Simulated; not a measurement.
```xyz
2
Lattice="3.179 0.000 0.000 -1.590 2.753 0.000 0.000 0.000 5.164" Properties=species:S:1:pos:R:3 pbc="T T T" subject="The energy per atom of Mg (hcp)" method="plane-wave PAW DFT, r2SCAN; relaxation of a reference phase for chemical potentials; PAW set soft_1" program="unnamed code" settings="cutoff 500 eV, 14×14×8 k-mesh, smearing width 0.05 eV, PAW set soft 1" cost="1 run, 10 s in all on 4 threads of Intel Xeon Platinum 8259CL at 2.50GHz (Skylake/Cascade Lake), shared host (the runs of this entry)" volume_per_atom_start_and_end="23.24 and 22.60 Å³" cell_vectors_at_the_end_lengths="3.179, 3.179, 5.164 Å"
Mg    0.000    1.836    1.291
Mg    1.590    0.918    3.873
```

[Logs are printed without paths, hosts, clocks, repeated set-up lines and the standing remarks that a program may print on its own settings, such as how far it seeks lower states.]

[Hosts, paths, dates, database ids (printed as entryN), source tags and the programs' standing remarks are cut or masked in the printed files.]
